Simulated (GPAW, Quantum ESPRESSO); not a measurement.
# O K-edge XANES of Ca3GeO (Pm-3m), part 2 of 2

Aim: the O K edge of Ca3GeO (Pm-3m) by two routes, a Lanczos recursion (XSpectra) and a sum over empty bands (GPAW), to see which features are robust.

Quantum ESPRESSO 7.5 and GPAW 26.7.0; core-hole supercells, plane-wave PAW LDA.

So far. Step 8 (Spectrum with XCH, O atom 5 (Quantum ESPRESSO)): The total-energy difference is 535.15 eV. One term is added: -8.83 eV, since the hole is spin-paired here and a spin-polarised one costs that much less in the free atom (computed apart). The photon energy is then 526.32 eV. The functional leaves an error in such absolute values: in the free atom LDA prices this hole 4.1 eV below PBE (computed apart), and PBE is itself good to a few eV.

### 11. Spectrum without a core hole, O atom 5 (GPAW)

Without a hole the spectrum is the empty density of states of the right symmetry on the absorber, weighted by matrix elements. It needs only the small cell and serves as the baseline. The data set with a hole of occupation 0 only carries the core orbital.

Input file xas.py:

```python
import numpy as np
from ase import Atoms
from ase.parallel import parprint, paropen
from gpaw import GPAW, PW, FermiDirac, Mixer, MixerDif, setup_paths
from gpaw.test import gen
setup_paths.insert(0, '.')
gen('O', name='nch1s', xcname='LDA', corehole=(1, 0, 0), write_xml=True)
from gpaw.mpi import world
world.barrier()

atoms = Atoms('GeCa3O',
    cell=[[4.728, 0, 0],
     [0, 4.728, 0],
     [0, 0, 4.728]],
    scaled_positions=[[0, 0, 0],
     [0.5, 0, 0.5],
     [0, 0.5, 0.5],
     [0.5, 0.5, 0],
     [0.5, 0.5, 0.5]],
    pbc=True)
atoms.calc = calc = GPAW(legacy_gpaw=True, mode=PW(500, force_complex_dtype=True), xc='LDA', setups={4: 'nch1s'},
    kpts={'size': (7, 7, 7), 'gamma': True}, occupations=FermiDirac(0.1),
    charge=0, mixer=Mixer(0.1, 5, 50), maxiter=150,
    convergence={'density': 0.0001, 'eigenstates': 1e-6}, txt='scf.txt')
energy = atoms.get_potential_energy() + calc.get_reference_energy()
ef = calc.get_fermi_level()
out = dict(energy=energy, fermi=ef, forces=atoms.get_forces().tolist())
parprint(f'all-electron energy {energy:.4f} eV, Fermi level {ef:.4f} eV')
ev = np.array([[calc.get_eigenvalues(k, s) for k in range(len(calc.get_ibz_k_points()))] for s in range(calc.get_number_of_spins())])
out['homo'], out['lumo'], out['counts'] = ev[ev < ef].max(), ev[ev > ef].min(), sorted(set((ev < ef).sum((0, 2)).tolist()))
out['filled'] = (ev[:, 0] < ef).sum(1).tolist()

from ase.units import Ha
from gpaw.xas import dipole_matrix_elements
nb = int(calc.get_number_of_electrons() / 2) + 66
top, nb = nb, nb + 8 + nb // 12
nscf = calc.fixed_density(kpts={'size': (7, 7, 7), 'gamma': True}, nbands=nb,
    convergence={'bands': top, 'eigenstates': 1e-5}, maxiter=60, txt='nscf.txt')
cell = atoms.cell.array
ops = [cell.T @ U.T @ np.linalg.inv(cell.T) for U in nscf.wfs.kd.symmetry.op_scc]
E = np.arange(-25, 34, 0.1)
fwhm = np.interp(E, [4, 25], [0.9, 3.5])
Y, X, zero, highest = 0, 0, 1e9, 1e9
for spin in range(nscf.get_number_of_spins()):
    wfs = nscf.wfs
    A = dipole_matrix_elements(wfs.setups[4])
    eps = np.zeros((wfs.kd.nibzkpts, nb))
    d = np.zeros((3, A.shape[1], wfs.kd.nibzkpts, nb), complex)
    for kpt in wfs.kpt_u:
        if kpt.s == spin and 4 in kpt.P_ani:
            eps[kpt.k] = kpt.eps_n * Ha
            d[:, :, kpt.k] = (kpt.weight * wfs.nspins / 2) ** 0.5 * np.inner(A, kpt.P_ani[4])
    world.sum(eps)
    world.sum(d)
    T = np.einsum('amkn,bmkn->abkn', d, d.conj()).real
    T = sum(np.einsum('ai,ijkn,bj->abkn', R, T, R) for R in ops) / len(ops)
    empty = eps > ef
    zero, highest = min(zero, eps[empty].min()), min(highest, eps[:, top - 1].min())
    lines = [(eps, T, empty)] if spin == 0 else lines + [(eps, T, empty)]
for eps, T, empty in lines:
    f = np.einsum('aakn->akn', T).reshape(3, -1)
    x = eps.ravel() - zero
    w = np.interp(x, E, fwhm) / 2.35482
    g = np.exp(-0.5 * ((E[:, None] - x) / w) ** 2) / (w * (2 * np.pi) ** 0.5)
    Y = Y + (f * empty.ravel()) @ g.T
    X = X + (f * ~empty.ravel()) @ g.T
out.update(E=E.round(2).tolist(), xas=Y.tolist(), xes=X.tolist(), zero=zero, valid=highest - zero, nk=len(eps), nb=nb)
for i in range(0, len(E), 10):
    parprint(f'{E[i]:7.2f}', *(f'{v:10.3e}' for v in Y[:, i]))
import json
with paropen('out.json', 'w') as f:
    json.dump(out, f)
```

The run is started by

```
$ OMP_NUM_THREADS=1 mpirun -n 4 gpaw python xas.py
```

Hardware: 4 MPI ranks of Arm Neoverse V2, shared host.

The O K spectrum, O atom 5, no core hole (energy from the lowest empty level; intensity scaled to a mean of 1 over the first 20 eV):

```
E (eV)  intensity
  -2.0       0.00
  -1.4       0.00
  -0.8       0.00
  -0.2       0.01
   0.4       0.08
   1.0       0.69
   1.6       1.52
   2.2       1.35
   2.8       1.07
   3.4       1.05
   4.0       0.82
   4.6       1.63
   5.2       2.83
   5.8       2.79
   6.4       1.93
   7.0       1.29
   7.6       1.50
   8.2       1.56
   8.8       0.95
   9.4       0.47
  10.0       0.39
  10.6       0.43
  11.2       0.46
  11.8       0.51
  12.4       0.60
  13.0       0.69
  13.6       0.79
  14.2       0.88
  14.8       0.94
  15.4       0.92
  16.0       0.84
  16.6       0.74
  17.2       0.68
  17.8       0.66
  18.4       0.67
  19.0       0.69
  19.6       0.71
  20.2       0.74
  20.8       0.79
  21.4       0.86
  22.0       0.90
  22.6       0.91
  23.2       0.91
  23.8       0.92
  24.4       0.93
  25.0       0.93
  25.6       0.91
  26.2       0.89
  26.8       0.87
```

Main maxima below 24 eV (height): 1.8 eV (1.56), 5.5 eV (3.00), 8.0 eV (1.63) and 14.9 eV (0.94). 

The same matrix elements for filled bands give the O K emission of O atom 5 (ground-state approximation; energy from the lowest empty level, largest value 1):

```
E (eV)  emission
-24.00      0.00
-23.25      0.00
-22.50      0.00
-21.75      0.00
-21.00      0.00
-20.25      0.00
-19.50      0.00
-18.75      0.00
-18.00      0.00
-17.25      0.00
-16.50      0.00
-15.75      0.00
-15.00      0.00
-14.25      0.00
-13.50      0.00
-12.75      0.00
-12.00      0.00
-11.25      0.00
-10.50      0.00
 -9.75      0.00
 -9.00      0.00
 -8.25      0.00
 -7.50      0.00
 -6.75      0.00
 -6.00      0.23
 -5.25      0.93
 -4.50      0.72
 -3.75      0.06
 -3.00      0.01
 -2.25      0.03
 -1.50      0.02
 -0.75      0.01
  0.00      0.00
  0.75      0.00
  1.50      0.00
  2.25      0.00
  3.00      0.00
```

Emission maxima: -5.0 eV (1.00).

### 12. Reference energy of the supercell (GPAW)

Total energies of two programs can't be mixed, so the cell and mesh of GPAW's hole run get a reference energy of their own.

Input file scf.py:

```python
import numpy as np
from ase import Atoms
from ase.parallel import parprint, paropen
from gpaw import GPAW, PW, FermiDirac, Mixer, MixerDif, setup_paths
from gpaw.test import gen
setup_paths.insert(0, '.')
gen('O', name='nch1s', xcname='LDA', corehole=(1, 0, 0), write_xml=True)
from gpaw.mpi import world
world.barrier()

atoms = Atoms('Ge2Ca6O2',
    cell=[[4.728, 0, 4.728],
     [0, 4.728, 4.728],
     [-4.728, 0, 4.728]],
    scaled_positions=[[0, 0, 0],
     [0.5, 0, 0.5],
     [0.5, 0, 0],
     [0, 0, 0.5],
     [0, 0.5, 0],
     [0.5, 0.5, 0.5],
     [0, 0.5, 0.5],
     [0.5, 0.5, 0],
     [0.25, 0.5, 0.75],
     [0.75, 0.5, 0.25]],
    pbc=True)
atoms.calc = calc = GPAW(legacy_gpaw=True, mode=PW(500, force_complex_dtype=True), xc='LDA', setups={8: 'nch1s'},
    kpts={'size': (5, 5, 5), 'gamma': True}, occupations=FermiDirac(0.1),
    charge=0, mixer=Mixer(0.1, 5, 50), maxiter=150,
    convergence={'density': 0.0001, 'eigenstates': 1e-6}, txt='scf.txt')
energy = atoms.get_potential_energy() + calc.get_reference_energy()
ef = calc.get_fermi_level()
out = dict(energy=energy, fermi=ef, forces=atoms.get_forces().tolist())
parprint(f'all-electron energy {energy:.4f} eV, Fermi level {ef:.4f} eV')
ev = np.array([[calc.get_eigenvalues(k, s) for k in range(len(calc.get_ibz_k_points()))] for s in range(calc.get_number_of_spins())])
out['homo'], out['lumo'], out['counts'] = ev[ev < ef].max(), ev[ev > ef].min(), sorted(set((ev < ef).sum((0, 2)).tolist()))
out['filled'] = (ev[:, 0] < ef).sum(1).tolist()
import json
with paropen('out.json', 'w') as f:
    json.dump(out, f)
```

The run is started by

```
$ OMP_NUM_THREADS=1 mpirun -n 4 gpaw python scf.py
```

Hardware: 4 MPI ranks.

Reference energy: -228942.082 eV with the cores included.

### 13. Spectrum with XCH, O atom 5 (GPAW)

The holes are 6.7 Å apart. The excited electron is kept in the cell, where it fills the lowest empty states and screens the hole. After the field has converged, empty bands are computed with the density fixed and the dipole matrix elements are summed.

Edit xas.py of step 11 so:

```diff
@@ -6,3 +6,3 @@
 setup_paths.insert(0, '.')
-gen('O', name='nch1s', xcname='LDA', corehole=(1, 0, 0), write_xml=True)
+gen('O', name='fch1s', xcname='LDA', corehole=(1, 0, 1), write_xml=True)
 from gpaw.mpi import world
@@ -10,15 +10,20 @@
 
-atoms = Atoms('GeCa3O',
-    cell=[[4.728, 0, 0],
-     [0, 4.728, 0],
-     [0, 0, 4.728]],
+atoms = Atoms('Ge2Ca6O2',
+    cell=[[4.728, 0, 4.728],
+     [0, 4.728, 4.728],
+     [-4.728, 0, 4.728]],
     scaled_positions=[[0, 0, 0],
      [0.5, 0, 0.5],
+     [0.5, 0, 0],
+     [0, 0, 0.5],
+     [0, 0.5, 0],
+     [0.5, 0.5, 0.5],
      [0, 0.5, 0.5],
      [0.5, 0.5, 0],
-     [0.5, 0.5, 0.5]],
+     [0.25, 0.5, 0.75],
+     [0.75, 0.5, 0.25]],
     pbc=True)
-atoms.calc = calc = GPAW(legacy_gpaw=True, mode=PW(500, force_complex_dtype=True), xc='LDA', setups={4: 'nch1s'},
-    kpts={'size': (7, 7, 7), 'gamma': True}, occupations=FermiDirac(0.1),
-    charge=0, mixer=Mixer(0.1, 5, 50), maxiter=150,
+atoms.calc = calc = GPAW(legacy_gpaw=True, mode=PW(500, force_complex_dtype=True), xc='LDA', setups={8: 'fch1s'},
+    kpts={'size': (5, 5, 5), 'gamma': True}, occupations=FermiDirac(0.1),
+    charge=-1, mixer=Mixer(0.1, 5, 50), maxiter=150,
     convergence={'density': 0.0001, 'eigenstates': 1e-6}, txt='scf.txt')
@@ -34,3 +39,3 @@
 from gpaw.xas import dipole_matrix_elements
-nb = int(calc.get_number_of_electrons() / 2) + 66
+nb = int(calc.get_number_of_electrons() / 2) + 128
 top, nb = nb, nb + 8 + nb // 12
@@ -40,3 +45,3 @@
 ops = [cell.T @ U.T @ np.linalg.inv(cell.T) for U in nscf.wfs.kd.symmetry.op_scc]
-E = np.arange(-25, 34, 0.1)
+E = np.arange(-6, 34, 0.1)
 fwhm = np.interp(E, [4, 25], [0.9, 3.5])
@@ -45,3 +50,3 @@
     wfs = nscf.wfs
-    A = dipole_matrix_elements(wfs.setups[4])
+    A = dipole_matrix_elements(wfs.setups[8])
     eps = np.zeros((wfs.kd.nibzkpts, nb))
@@ -49,5 +54,5 @@
     for kpt in wfs.kpt_u:
-        if kpt.s == spin and 4 in kpt.P_ani:
+        if kpt.s == spin and 8 in kpt.P_ani:
             eps[kpt.k] = kpt.eps_n * Ha
-            d[:, :, kpt.k] = (kpt.weight * wfs.nspins / 2) ** 0.5 * np.inner(A, kpt.P_ani[4])
+            d[:, :, kpt.k] = (kpt.weight * wfs.nspins / 2) ** 0.5 * np.inner(A, kpt.P_ani[8])
     world.sum(eps)
```

The run is started by

```
$ OMP_NUM_THREADS=1 mpirun -n 4 gpaw python xas.py
```

The O K spectrum, O atom 5, excited-electron core hole (neutral cell) (energy from the lowest empty level; intensity scaled to a mean of 1 over the first 20 eV):

```
E (eV)  intensity
 -2.00       0.00
 -1.25       0.00
 -0.50       0.10
  0.25       1.24
  1.00       1.90
  1.75       1.38
  2.50       0.83
  3.25       1.60
  4.00       2.90
  4.75       2.09
  5.50       0.93
  6.25       0.81
  7.00       1.18
  7.75       0.61
  8.50       0.27
  9.25       0.33
 10.00       0.46
 10.75       0.56
 11.50       0.65
 12.25       0.75
 13.00       0.90
 13.75       1.01
 14.50       0.98
 15.25       0.88
 16.00       0.78
 16.75       0.72
 17.50       0.71
 18.25       0.73
 19.00       0.81
 19.75       0.94
 20.50       1.05
 21.25       1.09
 22.00       1.07
 22.75       1.04
 23.50       1.01
 24.25       0.96
 25.00       0.90
 25.75       0.86
 26.50       0.85
 27.25       0.84
```

Main maxima below 24 eV (height): 0.8 eV (1.96), 3.9 eV (2.90), 6.9 eV (1.19), 14.0 eV (1.01) and 21.2 eV (1.09). 

The total-energy difference is 535.37 eV. With the free-atom term of -8.83 eV for this edge, the photon energy is 526.54 eV.

### 14. The two programs side by side

The line shapes differ (Lorentzian half width 0.4 eV up to 4 eV, rising linearly to 1.75 eV at 25 eV (not a setting of the program: the run's 0.4 eV curve was folded afterwards with a further Lorentzian above 4 eV), against Gaussian full width 0.9 eV up to 4 eV, rising linearly to 3.5 eV at 25 eV), so both get a further Gaussian of 1.5 eV full width before they are compared; the Lorentzian tails remain.

```
E (eV)  XSpectra  GPAW
 -2.00      0.12  0.00
 -1.25      0.23  0.06
 -0.50      0.55  0.39
  0.25      1.10  1.09
  1.00      1.44  1.54
  1.75      1.39  1.37
  2.50      1.36  1.24
  3.25      1.71  1.74
  4.00      2.09  2.27
  4.75      1.88  1.95
  5.50      1.34  1.25
  6.25      1.04  0.96
  7.00      0.94  0.92
  7.75      0.74  0.66
  8.50      0.56  0.40
  9.25      0.51  0.36
 10.00      0.55  0.45
 10.75      0.62  0.56
 11.50      0.69  0.65
 12.25      0.75  0.76
 13.00      0.83  0.88
 13.75      0.87  0.96
 14.50      0.87  0.96
 15.25      0.83  0.88
 16.00      0.78  0.79
 16.75      0.75  0.74
 17.50      0.74  0.72
 18.25      0.75  0.75
 19.00      0.78  0.83
 19.75      0.83  0.93
 20.50      0.87  1.03
 21.25      0.88  1.07
 22.00      0.86  1.06
 22.75      0.84  1.04
 23.50      0.82  1.01
 24.25      0.78  0.96
 25.00      0.74  0.91
 25.75      0.71  0.87
 26.50      0.70  0.85
 27.25      0.69  0.85
```

```
                                                                          XSpectra        GPAW
                                                k mesh of the spectrum       6×6×6       7×7×7
                                                           cutoff (eV)         680         500
highest intensity below 16 eV after the common broadening, eV (height)  4.2 (2.10)  4.1 (2.28)
                                    zero, corrected photon energy (eV)       526.3       526.5
                                    core time, hole field and spectrum      16 min           -
```

### 15. What the core hole does

XSpectra's curves. Both curves are counted from their own zero, so only the shift of weight within the empty states shows.

```
E (eV)  no hole   XCH
  -2.0     0.05  0.09
  -1.0     0.08  0.19
   0.0     0.18  0.88
   1.0     0.67  1.66
   2.0     1.32  1.33
   3.0     1.12  1.28
   4.0     0.98  2.50
   5.0     2.06  1.90
   6.0     2.49  0.81
   7.0     1.32  1.27
   8.0     1.75  0.54
   9.0     0.80  0.38
  10.0     0.50  0.54
  11.0     0.49  0.62
  12.0     0.56  0.70
  13.0     0.71  0.88
  14.0     0.83  1.05
  15.0     0.96  0.92
  16.0     0.90  0.74
  17.0     0.69  0.69
  18.0     0.59  0.81
  19.0     0.86  0.66
  20.0     0.63  0.98
  21.0     0.80  1.19
  22.0     1.12  0.83
  23.0     0.68  1.13
  24.0     0.82  0.98
  25.0     0.97  0.68
  26.0     0.87  0.72
  27.0     0.68  0.83
  28.0     0.81  0.78
  29.0     0.81  0.67
  30.0     0.65  0.69
  31.0     0.76  0.79
  32.0     0.79  0.72
```

With each curve scaled to its own mean, the area from −2 to 6 eV with the hole is 10.0 against 7.8, and the centre of weight from −1 to 20 eV moves by -0.6 eV: the hole pulls the absorber's empty states down.

### 16. Results

| Property | Result |
| --- | --- |
| absorber and edge | O K, atom 5 of the ground-state input (counted from 1) |
| surroundings | 6 Ca at 2.36 Å (octahedral, site symmetry m-3m) |
| highest intensity below 16 eV (XSpectra, narrow line) | 3.9 eV above the zero, height 2.51 |
| photon energy of the zero, with the added terms | 526.3 eV (raw 535.2 eV; LDA puts this hole about 4 eV below PBE, itself good to a few eV) |

**Reading.** The two programs agree closely: 9 % r.m.s. remains over the first 14 eV after a relative shift of 0.0 eV, and their photon-energy zeros differ by 0.2 eV. In XSpectra the O K edge of atom 5, with 6 Ca at 2.36 Å (octahedral, site symmetry m-3m), has its highest intensity of the first 16 eV at 3.9 eV above the zero, near 530 eV in photon energy (LDA puts this hole about 4 eV below PBE, itself good to a few eV), 2.5 times the mean level of the first 20 eV (Lorentzian half width 0.4 eV). In XSpectra: With each curve scaled to its own mean, the area from −2 to 6 eV with the hole is 10.0 against 7.8, and the centre of weight from −1 to 20 eV moves by -0.6 eV: the hole pulls the absorber's empty states down. In GPAW: With each curve scaled to its own mean, the area from −2 to 6 eV with the hole is 9.8 against 8.0, and the centre of weight from −1 to 20 eV moves by -0.4 eV: the hole pulls the absorber's empty states down. 3 further runs of this session are left out of this account as redundant. The unit cell's mesh shows no gap over 0.35 eV. That is right for a metallic compound; for a small-gap or correlated insulator it would be the fault of the functional or of the assumed magnetic order, and the hole would be screened too well. Lifetime broadening is put in by hand, and intensities beyond about 20 eV depend on it and on the partial waves. The structure is a published determination, not relaxed.

[Logs are printed without paths, hosts, clocks, repeated set-up lines and the standing remarks that a program may print on its own settings, such as how far it seeks lower states.]

[Hosts, paths, dates, database ids (printed as entryN), source tags and the programs' standing remarks are cut or masked in the printed files.]

[Lists of maxima count a maximum above −3 eV only where it reaches 4 % of the highest in the window and stands out from its surroundings by 2 % of it (1.5 % where it reaches 55 %); shoulders and weaker maxima are passed over, and of the rest the first, up to two pre-edge ones and the few strongest are named.]
